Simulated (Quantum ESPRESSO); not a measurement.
# SiC (Moissanite 3C): potentials for phonons

Wanted: the same phonon run on SiC (Moissanite 3C) at several levels.

Main program and level: Quantum ESPRESSO 7.5; DFT LDA, scalar-relativistic, plane waves, PseudoDojo norm-conserving pseudopotentials.

Experimental background.

“On melting of silicon carbide under pressure” (2012, arxiv:1210.3244) quotes from earlier work for SiC, 3C polytype (zincblende) (single crystals from silicon oxide and carbon black reaction at 2800 K, annealed in air): lattice constant a (a of cubic 3C-SiC starting crystals) 4.357 Å [Starting-material characterisation; no method, uncertainty or temperature given].

For SiC, cubic 3C zincblende (literature value), “Insight into the structural, elastic and electronic properties of a new orthorhombic 6O-SiC polytype” (2020, pmc:7200658) quotes earlier work: band gap (indirect gap) 2.4 eV [literature value; measurement temperature and method not stated]; Raman mode (TO) 796 cm⁻¹ at 300 K [natural crystal in rock pores].

“Infrared properties of SiC particles” (1999, arxiv:astro-ph/9903031) quotes from earlier work for SiC, 3C (beta, cubic zinc blende) (literature average; scatter up to 0.2): ε∞ (high-frequency dielectric constant) 6.49 [average of published experimental values; polytype label garbled in the row, 3C inferred …].

For SiC, 3C (zinc blende) (high-purity CVD 3C-SiC wafer, 292 K), “Optical properties of silicon carbide for astrophysical applications I. New laboratory infrared reflectance spectra and optical constants” (2008, arxiv:0803.1210) gives, by FTIR reflectance, classical dispersion analysis: infrared mode (TO at Gamma) about 797.5 cm⁻¹ [TO position from reflectance band and dispersion fit; imperfect surface polish].

## 1. Starting point

Symmetry: F-43m, No. 216, cubic system. Conventional cell: a = 4.358 Å, b = 4.358 Å, c = 4.358 Å, α = 90.00°, β = 90.00°, γ = 90.00°. Nearest to Si lie 4 C at 1.89 Å. Nearest to C lie 4 Si at 1.89 Å. Farther neighbours are not listed.

## 2. A first look

A cheap run with smearing and empty bands tells whether the crystal has a gap, which decides between fixed occupations and smearing later on.

File probe.in:

```
&control
   calculation = 'scf'
   prefix = 'x'
   outdir = './tmp'
   pseudo_dir = './pseudo'
   tprnfor = .true.
   tstress = .true.
   verbosity = 'high'
/
&system
   ibrav = 0
   nat = 2
   ntyp = 2
   ecutwfc = 82.0
   occupations = 'smearing'
   smearing = 'gaussian'
   degauss = 0.01
/
&electrons
   conv_thr = 1.0d-07
   mixing_beta = 0.7
   electron_maxstep = 100
/
ATOMIC_SPECIES
 Si     28.0850  Si.upf
 C      12.0110  C.upf
CELL_PARAMETERS angstrom
     0.000000000    2.179000000    2.179000000
     2.179000000    0.000000000    2.179000000
     2.179000000    2.179000000    0.000000000
ATOMIC_POSITIONS crystal
 Si     0.000000000   0.000000000   0.000000000
 C      0.250000000   0.250000000   0.250000000
K_POINTS automatic
 8 8 8 0 0 0
```

The run is started by

```console
$ OMP_NUM_THREADS=1 mpirun -n 4 pw.x -nk 4 -in probe.in > probe.out
```

Output:

```text
[banners, grids, parts of the stress and lines that vanish by symmetry left out]
Program PWSCF v.7.5
     Message from routine setup:
     using ibrav=0 with symmetry is DISCOURAGED, use correct ibrav instead
[...]
kinetic-energy cutoff     =      82.0000  Ry
     charge density cutoff     =     328.0000  Ry
     scf convergence threshold =      1.0E-07
[...]
Exchange-correlation= SLA  PW   NOGX NOGC
                           (   1   4   0   0   0   0   0)
[...]
24 Sym. Ops. (no inversion) found
[...]
(     0          1          0      )
                  (     0          0          1      )
[...]
( -0.0000000  1.0000000  0.0000000 )
                  ( -0.0000000  0.0000000  1.0000000 )
[...]
(     1          0         -1      )
                  (     0          0         -1      )
[...]
(  0.0000000  1.0000000 -0.0000000 )
[...]
(     1         -1          0      )
                  (     0         -1          0      )
[...]
(  0.0000000 -0.0000000  1.0000000 )
                  (  0.0000000 -1.0000000  0.0000000 )
[...]
number of k points=    29  Gaussian smearing, width (Ry)=  0.0100
[...]
End of self-consistent calculation
[...]
the Fermi energy is     9.9922 ev
!    total energy              =     -20.63318233 Ry
[...]
convergence has been achieved in   7 iterations
[...]
atom    1 type  1   force =     0.00000000    0.00000000   -0.00000000
     atom    2 type  2   force =     0.00000000   -0.00000000   -0.00000000
[...]
Total force =     0.000000     Total SCF correction =     0.000000
[...]
total   stress  (Ry/bohr**3)                   (kbar)     P=      -49.90
[...]
XML data file, charge density, pseudopotentials, collected wavefunctions

   JOB DONE.
```

Elapsed: 2.5 s, on 4 MPI ranks of Arm Neoverse V1, shared host; 9.9 s of CPU time.

This step gave:

| Property | Result |
| --- | --- |
| volume per atom | 10.35 Å³ |
| pressure | -4.99 GPa |
| gap on the k-mesh | 1.327 eV |

A gap of 1.3 eV opens on this mesh, so the crystal is taken as an insulator; the start stands at -5.0 GPa.

## 3. Relaxing the cell and atoms

The relaxation runs at a cutoff a fifth above that of the response, since stress converges more slowly with the basis than frequencies do. Forces and stress are brought to rest with tight thresholds.

File relax.in:

```
&control
   calculation = 'vc-relax'
   prefix = 'x'
   outdir = './tmp'
   pseudo_dir = './pseudo'
   tprnfor = .true.
   tstress = .true.
   forc_conv_thr = 2.0d-05
   etot_conv_thr = 1.0d-07
   nstep = 40
/
&system
   ibrav = 0
   nat = 2
   ntyp = 2
   ecutwfc = 98
   occupations = 'fixed'
   nbnd = 6
/
&electrons
   conv_thr = 1.0d-11
   mixing_beta = 0.7
   electron_maxstep = 100
/
&ions
/
&cell
   press_conv_thr = 0.2
/
ATOMIC_SPECIES
 Si     28.0850  Si.upf
 C      12.0110  C.upf
CELL_PARAMETERS angstrom
     0.000000000    2.179000000    2.179000000
     2.179000000    0.000000000    2.179000000
     2.179000000    2.179000000    0.000000000
ATOMIC_POSITIONS crystal
 Si     0.000000000   0.000000000   0.000000000
 C      0.250000000   0.250000000   0.250000000
K_POINTS automatic
 10 10 10 0 0 0
```

The run is started by

```console
$ OMP_NUM_THREADS=1 mpirun -n 4 pw.x -nk 4 -in relax.in > relax.out
```

Output:

```text
[banners, grids, parts of the stress and lines that vanish by symmetry left out]
[banner, memory and clock lines left out]
Program PWSCF v.7.5

[...]
kinetic-energy cutoff     =      98.0000  Ry
     charge density cutoff     =     392.0000  Ry
     scf convergence threshold =      1.0E-11
[...]
energy convergence thresh.=      1.0E-07
     force convergence thresh. =      2.0E-05
     press convergence thresh. =      2.0E-01
     Exchange-correlation= SLA  PW   NOGX NOGC
                           (   1   4   0   0   0   0   0)
[...]
24 Sym. Ops. (no inversion) found
[...]
number of k points=    47
[...]
End of self-consistent calculation
[...]
highest occupied, lowest unoccupied level (ev):     9.2524   10.5812
!    total energy              =     -20.63330537 Ry
[...]
convergence has been achieved in  13 iterations
[...]
atom    1 type  1   force =    -0.00000000    0.00000000   -0.00000000
     atom    2 type  2   force =     0.00000000   -0.00000000    0.00000000
     Total force =     0.000000     Total SCF correction =     0.000000
[...]
total   stress  (Ry/bohr**3)                   (kbar)     P=      -48.93
[...]
number of bfgs steps    =   0
[...]
CELL_PARAMETERS (angstrom)
[...]
ATOMIC_POSITIONS (crystal)
Si               0.0000000000       -0.0000000000        0.0000000000
C                0.2500000000        0.2500000000        0.2500000000
[...]
New effective cutoffs (rho, wfc):  397.75   99.64
[...]
End of self-consistent calculation
[...]
highest occupied, lowest unoccupied level (ev):     9.5684   10.8769
!    total energy              =     -20.63382118 Ry
[...]
convergence has been achieved in  10 iterations
[...]
atom    1 type  1   force =     0.00000000    0.00000000    0.00000000
     atom    2 type  2   force =     0.00000000    0.00000000    0.00000000
     Total force =     0.000000     Total SCF correction =     0.000000
[...]
total   stress  (Ry/bohr**3)                   (kbar)     P=        6.12
[...]
number of bfgs steps    =   1
[...]
CELL_PARAMETERS (angstrom)
[...]
ATOMIC_POSITIONS (crystal)
Si               0.0000000000       -0.0000000000        0.0000000000
C                0.2500000000        0.2500000000        0.2500000000
[...]
New effective cutoffs (rho, wfc):  397.02   99.46
[...]
End of self-consistent calculation
[...]
highest occupied, lowest unoccupied level (ev):     9.5334   10.8441
!    total energy              =     -20.63382872 Ry
[...]
convergence has been achieved in  10 iterations
[...]
atom    1 type  1   force =     0.00000000   -0.00000000   -0.00000000
     atom    2 type  2   force =    -0.00000000    0.00000000    0.00000000
     Total force =     0.000000     Total SCF correction =     0.000000
[...]
total   stress  (Ry/bohr**3)                   (kbar)     P=       -0.20
[...]
number of bfgs steps    =   2
[...]
small trust_radius: resetting bfgs history
[...]
CELL_PARAMETERS (angstrom)
[...]
ATOMIC_POSITIONS (crystal)
Si              -0.0000000000        0.0000000000        0.0000000000
C                0.2500000000        0.2500000000        0.2500000000
[...]
New effective cutoffs (rho, wfc):  397.05   99.47
[...]
End of self-consistent calculation
[...]
highest occupied, lowest unoccupied level (ev):     9.5347   10.8453
!    total energy              =     -20.63382873 Ry
[...]
convergence has been achieved in   7 iterations
[...]
atom    1 type  1   force =    -0.00000000    0.00000000    0.00000000
     atom    2 type  2   force =     0.00000000   -0.00000000   -0.00000000
     Total force =     0.000000     Total SCF correction =     0.000000
[...]
total   stress  (Ry/bohr**3)                   (kbar)     P=        0.03
[...]
bfgs converged in   4 scf cycles and   3 bfgs steps
[...]
End of BFGS Geometry Optimization
     Final enthalpy           =     -20.6338287306 Ry
     File ./tmp/x.bfgs deleted, as requested
[...]
CELL_PARAMETERS (angstrom)
[...]
ATOMIC_POSITIONS (crystal)
Si              -0.0000000000        0.0000000000        0.0000000000
C                0.2500000000        0.2500000000        0.2500000000
[...]
Final scf calculation at the relaxed structure.
[...]
kinetic-energy cutoff     =      98.0000  Ry
     charge density cutoff     =     392.0000  Ry
     scf convergence threshold =      1.0E-13
[...]
press convergence thresh. =      2.0E-01
     Exchange-correlation= SLA  PW   NOGX NOGC
                           (   1   4   0   0   0   0   0)
[...]
24 Sym. Ops. (no inversion) found
[...]
number of k points=    47
[...]
c_bands:  1 eigenvalues not converged
     c_bands:  1 eigenvalues not converged
     c_bands:  1 eigenvalues not converged
     c_bands:  1 eigenvalues not converged
[...]
c_bands:  1 eigenvalues not converged
[...]
End of self-consistent calculation
[...]
highest occupied, lowest unoccupied level (ev):     9.5347   10.8453
!    total energy              =     -20.63382830 Ry
[...]
convergence has been achieved in  21 iterations
[...]
atom    1 type  1   force =     0.00000000   -0.00000000    0.00000000
     atom    2 type  2   force =    -0.00000000    0.00000000    0.00000000
     Total force =     0.000000     Total SCF correction =     0.000000
[...]
total   stress  (Ry/bohr**3)                   (kbar)     P=        0.04
[...]
XML data file, charge density, pseudopotentials, collected wavefunctions
```

Wall time 22 s (4 MPI ranks); 87 s of CPU time.

Relaxation path:

```
step  energy less that of the first step (eV)  largest force (eV/Å)  pressure (GPa)  volume (Å³)
   1                                   0.0000                0.0000           -4.89        20.69
   2                                  -0.0070                0.0000            0.61        20.18
   3                                  -0.0071                0.0000           -0.02        20.24
   4                                  -0.0071                0.0000            0.00        20.23
   5                                  -0.0071                0.0000            0.00        20.23
```

```
conventional cell, symmetrised  before  after  change
                         a (Å)   4.358  4.326  -0.7 %
                         b (Å)   4.358  4.326  -0.7 %
                         c (Å)   4.358  4.326  -0.7 %
              volume (Å³/atom)   10.35  10.12  -2.2 %
```

The relaxed structure:

```xyz
2
Lattice="0.0000 2.1628 2.1628 2.1628 0.0000 2.1628 2.1628 2.1628 0.0000" Properties=species:S:1:pos:R:3 pbc="T T T"
Si    0.0000    0.0000    0.0000
C     1.0814    1.0814    1.0814
```

The last row of the table of steps is pw.x's closing run on a basis chosen anew for the final cell, so its energy can jump.

Read from the output:

* volume per atom: 10.12 Å³
* pressure: 0.004 GPa
* gap on the k-mesh: 1.311 eV

The volume changes by -2.2 % from the cell with which this run began.

## 4. Ground state

Perturbation theory inherits every error of the wavefunctions, so the threshold is set near the limit of the arithmetic. With a gap, occupations are fixed, which also allows the response to an electric field.

File scf.in:

```
&control
   calculation = 'scf'
   prefix = 'x'
   outdir = './tmp'
   pseudo_dir = './pseudo'
   tprnfor = .true.
   tstress = .true.
/
&system
   ibrav = 0
   nat = 2
   ntyp = 2
   ecutwfc = 82.0
   occupations = 'fixed'
   nbnd = 6
/
&electrons
   conv_thr = 1.0d-12
   mixing_beta = 0.7
   electron_maxstep = 100
/
ATOMIC_SPECIES
 Si     28.0850  Si.upf
 C      12.0110  C.upf
CELL_PARAMETERS angstrom
     0.000000000    2.162793319    2.162793319
     2.162793319    0.000000000    2.162793319
     2.162793319    2.162793319    0.000000000
ATOMIC_POSITIONS crystal
 Si     0.000000000   0.000000000   0.000000000
 C      0.250000000   0.250000000   0.250000000
K_POINTS automatic
 10 10 10 0 0 0
```

The run is started by

```console
$ OMP_NUM_THREADS=1 mpirun -n 4 pw.x -nk 4 -in scf.in > scf.out
```

Output:

```text
[banners, grids, parts of the stress and lines that vanish by symmetry left out]
[banner, memory and clock lines left out]
Program PWSCF v.7.5

[...]
kinetic-energy cutoff     =      82.0000  Ry
     charge density cutoff     =     328.0000  Ry
     scf convergence threshold =      1.0E-12
[...]
Exchange-correlation= SLA  PW   NOGX NOGC
                           (   1   4   0   0   0   0   0)
[...]
24 Sym. Ops. (no inversion) found
[...]
number of k points=    47
[...]
End of self-consistent calculation
[...]
highest occupied, lowest unoccupied level (ev):     9.5348   10.8453
!    total energy              =     -20.63378358 Ry
[...]
convergence has been achieved in  20 iterations
[...]
atom    1 type  1   force =     0.00000000   -0.00000000   -0.00000000
     atom    2 type  2   force =     0.00000000   -0.00000000   -0.00000000
     Total force =     0.000000     Total SCF correction =     0.000000
[...]
total   stress  (Ry/bohr**3)                   (kbar)     P=       -0.69
[...]
XML data file, charge density, pseudopotentials, collected wavefunctions
```

Wall time 6 s (4 MPI ranks); 24 s of CPU time.

This step gave:

| Quantity | Value |
| --- | --- |
| pressure | -0.06900 GPa |
| gap on the k-mesh | 1.310 eV |

The cell stands at -0.069 GPa, close enough for phonons.

(Part 1 of 3 ends here.)

[Host names and launcher messages were left out of these logs when they were recorded.]

[Logs are printed without paths, hosts, clocks, repeated set-up lines and the standing remarks that a program may print on its own settings, such as how far it seeks lower states.]

[Hosts, paths, dates, database ids (printed as entryN), source tags and the programs' standing remarks are cut or masked in the printed files.]
